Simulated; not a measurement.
**The self-interstitial C_i (6-fold void) in C (Fd-3m) at charge 0**

How does the lattice of C (Fd-3m) respond to C_i (6-fold void) at charge 0, and which states lie at the filling edge? The model is a cell of 128 host atoms with 1 C put in.

Method: plane-wave PAW DFT, PBEsol; relaxation and single points of a defect supercell.

## Step 1: Set-up

The cell holds 129 atoms: 129 C. Cell: a = 10.052 Å, b = 10.052 Å, c = 10.052 Å, α = 60.0°, β = 60.0°, γ = 60.0°. It derives from C (space group Fd-3m). Nearest the centre at fractional (0.531, 0.156, 0.656): C129 at 0.00 Å, C78 at 1.47 Å, C72 at 1.47 Å, C70 at 1.47 Å, C79 at 1.47 Å, C77 at 1.47 Å, C71 at 1.47 Å, C48 at 2.31 Å.

Screening for the image-charge correction: ε∞ = 5.87, ε0 = 5.87, from a response run on this crystal (DFPT, PBEsol) at that run's own cell.

The cell's shortest repeat is 10.1 Å.

The total moment is held at 2 μB.

## Step 2: Geometry, PBEsol

Each atom starts 0.05 Å or so off its site in a random direction: a symmetric start keeps its symmetry, and would miss off-centre moves and Jahn–Teller distortions. Forces are taken at one point at (¼, ¼, ¼). The moment is locked at 2 μB to get this spin state; other moments, where tried, are runs of their own.

Contents of q0_M2.relax/input.yaml:

```yaml
crystal:
  lattice:
    - [0.0, 1.7769015, 1.7769015]
    - [1.7769015, 0.0, 1.7769015]
    - [1.7769015, 1.7769015, 0.0]
  atoms:
    - { symbol: C, position: [0.0, 0.0, 0.0] }
    - { symbol: C, position: [0.25, 0.25, 0.25] }
  supercell: [4, 4, 4]
  defects:
    - { interstitial: { symbol: C, position: [0.53125, 0.15625, 0.65625] } }
basis:
  ecutwfc: 420
  xc_grid: 2
hamiltonian:
  xc: pbesol
kpoints:
  mp_grid: { grid: [1, 1, 1], shift: [0.25, 0.25, 0.25] }
magnetization:
  spin_polarized: true
  initial_magnetization: 2
  spin_locking: { lock_magnetization: hard }
scf:
  occupations: { method: fixed }
  max_iter: 60
output:
  forces: true
  charged_corrections: { epsilon: 5.87, static_epsilon: 5.87 }
relax:
  f_tol: 0.02
  max_steps: 80
  random_displacement: { amplitude: 0.05, seed: 7009 }
checkpoint:
  write: "../q0_M2.relax.run"
  compress: false
  write_wavefunctions: true
  write_every: 100000
```

Launch:

```bash
dft run input.yaml --threads 8 --pin off --max-ram 22609MiB --backend cpu --events-out ev --progress --plain --runs-dir out
```

Numbers of over 12 decimals in the logs are rounded to 6 here.

The log of the run:

```text
[... repeated set-up lines and file paths are left out, and long positions are rounded to six places ...]
Engine: dft, aarch64-unknown-linux-gnu
Pseudopotentials: kind: paw
Pseudopotential: C, paw, valence charge 4, recommended cutoff 420 eV (normal), C.paw
Functional definition: PBEsol
  exchange = pbesol_x
  correlation = pbesol_c
Crystal: 129 atoms, lattice volume = 718.125 Å³
Basis set: ecut = 420 eV, 14163 PW (Γ), exchange–correlation on 144×144×144 points (8 copies of the dense FFT grid, shifted against one another)
Bands: 388, of which v1, the nominal top of the filled ones, is band 258 counted from 1 (257 counted from 0)
Symmetry: 1 space group operations
k-points: 1
Non-local potential: C, projectors of the file, l = 0: 2, l = 1: 2, l = 2: 1
PAW form: soft (Blöchl's): semilocal exchange-correlation on the pseudo side does not see the compensation charge
PAW frozen core: C, regenerated for the run's functional, and the local potential with it (the file was generated under x = pbe(κ = 0.804, μ = 0.219515), c = pbe(β = 0.066725))
PAW one-centre angular grid: C, 110 points (default); XC on 64 Gauss nodes
Initial density: superposition of atomic densities (chi_scale 0.1, normalization cell)
Starting moments: Σ|m| = 2 μB on 129 of 129 sites
Initial wavefunctions: pseudopotential atomic-orbital guess
Functional: x = pbesol(κ = 0.804, μ = 0.123457), c = pbesol(β = 0.046)
SCF iter   1: F=—  HF=-31823.048939 eV  |F-HF|=—  |Δ(HF+E_count)|=         —  Δρ=7.16e-2 (↑7.16e-2 ↓7.12e-2)  dr2=1.04e2  dr2_m=2.31e-1  M=2.000 μB ∫|m|=2.001 μB  β_m=0.30  ethr=3.10e-3  ⟨swp⟩=5.0  Hψ=2634  notcnv=0  defer=240
preconditioner: auto → Resta (q_TF=auto, 2.582 Å⁻¹)  ε∞=4.3  [insulator: Δε(μ)=0.208 eV  Ē_g=17.279 eV  n_scr=180 (ndim 8)  ℏωp=31.5 eV  f_vac=0.000  ε∞_Penn≈4.3]
spin=Collinear: Resta preconditioning applied to the charge; magnetization (m = ρ↑ − ρ↓) channel mixes plain (no charge-response kernel on spin).
SCF iter   2: F=—  HF=-31807.173244 eV  |F-HF|=—  |Δ(HF+E_count)|=    1.59e1  Δρ=5.17e-2 (↑5.17e-2 ↓5.16e-2)  dr2=5.50e1  dr2_m=1.10e-1  M=2.000 μB ∫|m|=2.002 μB  β_m=0.65  ethr=3.10e-3  ⟨swp⟩=3.0  Hψ=1316  notcnv=0  defer=252
SCF iter   3: F=—  HF=-31787.860407 eV  |F-HF|=—  |Δ(HF+E_count)|=    1.93e1  Δρ=3.79e-3 (↑3.79e-3 ↓3.79e-3)  dr2=1.88e-1  dr2_m=2.98e-4  M=2.000 μB ∫|m|=2.040 μB  β_m=0.74  ethr=3.10e-3  ⟨swp⟩=3.0  Hψ=1069  notcnv=0  defer=254
SCF iter   4: F=—  HF=-31788.015872 eV  |F-HF|=—  |Δ(HF+E_count)|=   1.55e-1  Δρ=1.43e-3 (↑1.43e-3 ↓1.40e-3)  dr2=2.72e-2  dr2_m=1.03e-4  M=2.000 μB ∫|m|=2.046 μB  β_m=0.86  ethr=3.65e-5  ⟨swp⟩=3.5  Hψ=1313  notcnv=0  defer=256
SCF iter   5: F=—  HF=-31788.037950 eV  |F-HF|=—  |Δ(HF+E_count)|=   2.21e-2  Δρ=2.15e-4 (↑2.15e-4 ↓1.79e-4)  dr2=1.57e-3  dr2_m=1.53e-5  M=2.000 μB ∫|m|=2.049 μB  β_m=0.81  ethr=5.27e-6  ⟨swp⟩=3.0  Hψ=1056  notcnv=0  defer=256
SCF iter   6: F=—  HF=-31788.037224 eV  |F-HF|=—  |Δ(HF+E_count)|=   7.26e-4  Δρ=4.91e-5 (↑4.91e-5 ↓4.46e-5)  dr2=4.53e-5  dr2_m=5.15e-7  M=2.000 μB ∫|m|=2.050 μB  β_m=0.83  ethr=3.04e-7  ⟨swp⟩=2.5  Hψ=1174  notcnv=0  defer=255
SCF iter   7: F=—  HF=-31788.037247 eV  |F-HF|=—  |Δ(HF+E_count)|=   2.30e-5  Δρ=1.69e-5 (↑1.69e-5 ↓1.47e-5)  dr2=5.66e-6  dr2_m=7.58e-8  M=2.000 μB ∫|m|=2.050 μB  β_m=0.83  ethr=1.94e-9  ⟨swp⟩=4.0  Hψ=1822  notcnv=0
SCF iter   8: F=-31788.037249 eV  HF=-31788.037249 eV  |F-HF|=5.86e-8  |Δ(HF+E_count)|=   1.87e-6  Δρ=4.19e-6 (↑4.19e-6 ↓3.95e-6)  dr2=3.29e-7  dr2_m=3.89e-9  M=2.000 μB ∫|m|=2.050 μB  ethr=1.10e-9  ⟨swp⟩=3.0  Hψ=1552  notcnv=0
SCF 1 converged in 8 iterations: F = -31788.037249 eV  dr2 = 3.29e-7
  greatest PAW one-centre occupation: 0.764 electrons in one spin orbital (limit 2), on the C atom at site 128 (counted from 0), in its partial waves of l = 0
relax step   1: F+E_penalty+E_count = -31788.03724870 eV  Δ(F+E_penalty+E_count) = +0.000e0 eV  max|allowed force component| = 7.730e0 eV/Å  Δτ_max = 0.0000 Å  (8 SCF iters, dr2 threshold 1.00e-5 eV, accepted)
[... the SCF cycles and remarks between the steps are left out from here to the last step ...]
relax step   2: F+E_penalty+E_count = -31795.42099649 eV  Δ(F+E_penalty+E_count) = -7.384e0 eV  max|allowed force component| = 4.645e0 eV/Å  Δτ_max = 0.0666 Å  (6 SCF iters, dr2 threshold 1.00e-4 eV, accepted)
relax step   3: F+E_penalty+E_count = -31798.80834127 eV  Δ(F+E_penalty+E_count) = -3.387e0 eV  max|allowed force component| = 3.147e0 eV/Å  Δτ_max = 0.2000 Å  (7 SCF iters, dr2 threshold 1.00e-4 eV, accepted)
relax step   4: F+E_penalty+E_count = -31800.15776241 eV  Δ(F+E_penalty+E_count) = -1.349e0 eV  max|allowed force component| = 4.742e0 eV/Å  Δτ_max = 0.2000 Å  (7 SCF iters, dr2 threshold 1.00e-4 eV, accepted)
relax step   5: F+E_penalty+E_count = -31801.50808191 eV  Δ(F+E_penalty+E_count) = -1.350e0 eV  max|allowed force component| = 2.998e0 eV/Å  Δτ_max = 0.1963 Å  (6 SCF iters, dr2 threshold 1.00e-4 eV, accepted)
relax step   6: F+E_penalty+E_count = -31802.70146331 eV  Δ(F+E_penalty+E_count) = -1.193e0 eV  max|allowed force component| = 1.804e0 eV/Å  Δτ_max = 0.2000 Å  (6 SCF iters, dr2 threshold 1.00e-4 eV, accepted)
relax step   7: F+E_penalty+E_count = -31803.06006969 eV  Δ(F+E_penalty+E_count) = -3.586e-1 eV  max|allowed force component| = 3.783e0 eV/Å  Δτ_max = 0.1183 Å  (6 SCF iters, dr2 threshold 1.00e-4 eV, accepted)
relax step   8: F+E_penalty+E_count = -31804.32467025 eV  Δ(F+E_penalty+E_count) = -1.265e0 eV  max|allowed force component| = 1.127e0 eV/Å  Δτ_max = 0.2000 Å  (6 SCF iters, dr2 threshold 1.00e-4 eV, accepted)
relax step   9: F+E_penalty+E_count = -31804.50950885 eV  Δ(F+E_penalty+E_count) = -1.848e-1 eV  max|allowed force component| = 5.292e-1 eV/Å  Δτ_max = 0.0964 Å  (5 SCF iters, dr2 threshold 1.00e-4 eV, accepted)
relax step  10: F+E_penalty+E_count = -31804.52569203 eV  Δ(F+E_penalty+E_count) = -1.618e-2 eV  max|allowed force component| = 1.749e-1 eV/Å  Δτ_max = 0.0232 Å  (5 SCF iters, dr2 threshold 2.49e-5 eV, accepted)
relax step  11: F+E_penalty+E_count = -31804.52731559 eV  Δ(F+E_penalty+E_count) = -1.624e-3 eV  max|allowed force component| = 7.409e-2 eV/Å  Δτ_max = 0.0090 Å  (5 SCF iters, dr2 threshold 3.34e-6 eV, accepted)
relax step  12: F+E_penalty+E_count = -31804.52756855 eV  Δ(F+E_penalty+E_count) = -2.530e-4 eV  max|allowed force component| = 6.004e-2 eV/Å  Δτ_max = 0.0032 Å  (4 SCF iters, dr2 threshold 5.99e-7 eV, accepted)
relax step  13: F+E_penalty+E_count = -31804.52781923 eV  Δ(F+E_penalty+E_count) = -2.507e-4 eV  max|allowed force component| = 3.900e-2 eV/Å  Δτ_max = 0.0017 Å  (4 SCF iters, dr2 threshold 6.47e-7 eV, accepted)
relax step  14: F+E_penalty+E_count = -31804.52784063 eV  Δ(F+E_penalty+E_count) = -2.141e-5 eV  max|allowed force component| = 2.125e-2 eV/Å  Δτ_max = 0.0005 Å  (4 SCF iters, dr2 threshold 6.42e-7 eV, accepted)
SCF iter   1: F=—  HF=-31804.527848 eV  |F-HF|=—  |Δ(HF+E_count)|=         —  Δρ=1.34e-5 (↑1.34e-5 ↓1.15e-5)  dr2=2.90e-6  dr2_m=1.15e-7  M=2.000 μB ∫|m|=2.059 μB  β_m=0.30  ethr=5.29e-9  ⟨swp⟩=4.5  Hψ=1991  notcnv=0  defer=244
SCF iter   2: F=—  HF=-31804.527848 eV  |F-HF|=—  |Δ(HF+E_count)|=   4.96e-7  Δρ=9.17e-6 (↑9.17e-6 ↓7.87e-6)  dr2=1.19e-6  dr2_m=5.79e-8  M=2.000 μB ∫|m|=2.059 μB  β_m=0.59  ethr=5.62e-10  ⟨swp⟩=2.0  Hψ=813  notcnv=0  defer=244
SCF iter   3: F=-31804.527847 eV  HF=-31804.527847 eV  |F-HF|=9.68e-9  |Δ(HF+E_count)|=   3.43e-7  Δρ=1.07e-6 (↑1.07e-6 ↓8.49e-7)  dr2=1.78e-8  dr2_m=1.78e-9  M=2.000 μB ∫|m|=2.059 μB  ethr=1.94e-11  ⟨swp⟩=3.0  Hψ=2376  notcnv=0
SCF 15 converged in 3 iterations: F = -31804.527847 eV  dr2 = 1.78e-8
relax step  15: F+E_penalty+E_count = -31804.52784744 eV  Δ(F+E_penalty+E_count) = -6.811e-6 eV  max|allowed force component| = 8.557e-4 eV/Å  Δτ_max = 0.0002 Å  (3 SCF iters, accepted)
NSCF: frozen V_eff on 1 k-points
the band table was solved once a step of the walk had ended and its energy, with any forces and stress, was formed, with the checks that follow a solve (3593 applications of the Hamiltonian). They found nothing against the state; [...]
SCF converged after 3 iterations
Magnetization: 2.0000 μB (259.0000 up, 257.0000 down)
Absolute magnetization: 2.0592 μB (∫|ρ↑−ρ↓|, with the PAW one-centre terms)
Spin contamination: 0.0039 ħ² per cell (⟨S²⟩ above its minimum at these occupations)
Per-site moments (μB) at R_I (Å): [(9.642422886720027e-5, 0.633997), (-9.017088898655417e-6, 0.632941), (-0.000289573, 0.633412), [... 126 left out ...]
Free energy (F): -31804.527847 eV
Harris-Foulkes:  -31804.527847 eV  (|F-HF|=9.68e-9)
Internal energy: -31804.527847 eV  (E = F + TS)
E sigma→0 (E₀):  -31804.527847 eV
Fermi energy:    14.908412 (↑ 14.908412, ↓ 13.400493) eV
--- Per-component energies (eV) ---
  E_band       = 2337.321855
  E_kinetic    = 11980.927743
  E_local      = -7851.394778  (includes V_loc(G=0)·N_el)
  E_nonlocal   = 3461.419142
  E_hartree    = 1716.691605
  E_xc         = -6261.813185
  E_vxc        = -7798.424748  (∫ρ·V_xc dr)
  E_paw        = -12308.948680  (= ΣΔE_a)
  E_vpaw       = -888.589903  (= ΣTr[D̂ρ^β])
  E_aug_tail   = 0.001129  (compensation charges beyond the density's cutoff)
  E_ewald      = -22544.132787
  E_core_change = 2.721965  (= ΣΔE_core)
  E_smearing   = -0.000000  (= −TS)
  E_closure    = 0.000000  (closes the sum)
  Σ components = -31804.527847   (vs F -31804.527847, Δ=0.00e0)
--- Forces (eV/Å), atoms counted from 1 ---
  atom   1  C     -0.00004714    -0.00000696    -0.00001483
  atom   2  C      0.00000616    -0.00001771     0.00003050
  [... 67 atoms left out ...]
  atom  70  C      0.00024560     0.00029073    -0.00021499
  atom  71  C     -0.00009276     0.00002324    -0.00005451
  atom  72  C     -0.00012199    -0.00018499     0.00010639
  [... 4 atoms left out ...]
  atom  77  C     -0.00055334    -0.00085560    -0.00079573
  atom  78  C     -0.00004929    -0.00002478    -0.00026826
  atom  79  C      0.00029262     0.00039752     0.00003908
  [... 22 atoms left out ...]
  atom 102  C      0.00006425    -0.00014221    -0.00015768
  atom 103  C     -0.00003803    -0.00001977    -0.00001514
  [... 5 atoms left out ...]
  atom 109  C      0.00002295     0.00018187     0.00013354
  [... 19 atoms left out ...]
  atom 129  C     -0.00065787    -0.00037355     0.00023946
  max |Σ_I F_I| component: 1.92e-5 eV/Å
--- Band table (eV) ---
  k-point 0 ↑: bands = ["-8.0906", "-7.2395", "-6.7573", "-6.6346", [... 380 left out ...] "24.5391", "24.5540", "24.5580", "24.6197"]
  k-point 0 ↓: bands = ["-8.0458", "-7.1861", "-6.6417", "-6.6091", [... 380 left out ...] "24.5519", "24.5656", "24.5826", "24.6324"]
--- Relaxed structure (15 steps of the walk, 15 accepted, 0 SCFs on fresh bases) ---
  F+E_penalty+E_count = -31804.52784744 eV   max|allowed force component| = 8.557e-4 eV/Å
  atoms:
    - { symbol: C, position: [0.000101, 0.000263, 0.000837] }
    - { symbol: C, position: [0.062431, 0.063085, 0.063167] }
    [... 67 atoms left out ...]
    - { symbol: C, position: [0.577959, 0.039550, 0.578694] }
    - { symbol: C, position: [0.503909, -0.010527, 0.760108] }
    - { symbol: C, position: [0.565221, 0.057913, 0.819491] }
    [... 4 atoms left out ...]
    - { symbol: C, position: [0.454648, 0.294912, 0.455385] }
    - { symbol: C, position: [0.577647, 0.304439, 0.578382] }
    - { symbol: C, position: [0.503845, 0.246839, 0.760003] }
    [... 22 atoms left out ...]
    - { symbol: C, position: [0.818754, 0.057913, 0.565957] }
    - { symbol: C, position: [0.752868, -0.003110, 0.753604] }
    [... 5 atoms left out ...]
    - { symbol: C, position: [0.759267, 0.246839, 0.504581] }
    [... 19 atoms left out ...]
    - { symbol: C, position: [0.545767, 0.203731, 0.546518] }
```

The job ended after 3.9 min (8 threads of Arm Neoverse V2, shared host; peak memory 3.4 GiB; 29 min of CPU time).

The steps of the relaxation:

```
step  energy less that of the first step (eV)  largest force component (eV/Å)
   1                                   0.0000                          7.7299
   2                                  -7.3837                          4.6449
   3                                 -10.7711                          3.1473
   4                                 -12.1205                          4.7422
   5                                 -13.4708                          2.9981
   6                                 -14.6642                          1.8036
   7                                 -15.0228                          3.7826
   8                                 -16.2874                          1.1273
   9                                 -16.4723                          0.5292
  10                                 -16.4884                          0.1749
  11                                 -16.4901                          0.0741
  12                                 -16.4903                          0.0600
  13                                 -16.4906                          0.0390
  14                                 -16.4906                          0.0213
  15                                 -16.4906                          0.0009
```

The atoms that moved most (Å, from the sites as typed, ahead of the random displacement, the mean shift of all atoms taken out):

```
atom      dx      dy      dz  length
C129  -0.443  -0.675   0.438   0.919
 C77   0.002  -0.638  -0.005   0.638
 C70  -0.049   0.227  -0.055   0.239
 C78   0.055   0.222   0.048   0.234
 C46   0.056  -0.204  -0.053   0.218
 C76  -0.046  -0.204   0.049   0.214
 C71  -0.004   0.101  -0.049   0.113
 C79   0.048   0.100   0.003   0.111
```

The largest force component ends at 0.0009 eV/Å, within the tolerance of 0.02 eV/Å. The energy fell by 16.49 eV, counted from the randomly displaced start.

Neighbours of C129 at the end:

```
atom  distance (Å)
 C77         1.295
 C70         1.403
 C78         1.408
 C71         2.192
C101         2.192
 C79         2.194
C109         2.194
 C46         2.197
 C76         2.197
```

Among the bonds that opened: C77–C70 1.54 to 2.20 Å; C77–C78 1.54 to 2.20 Å.

[end of part 1 of 2]

[Logs are printed without paths, hosts, clocks, repeated set-up lines and the standing remarks that a program may print on its own settings, such as how far it seeks lower states.]

[Hosts, paths, dates, database ids (printed as entryN), source tags and the programs' standing remarks are cut or masked in the printed files.]

[A defect's name tells the site on which it was built; relaxed atoms can leave that site.]

[For some hosts the program warned that the k-mesh of the response run may be too coarse for force constants and the static dielectric constant; such warnings are not shown here.]
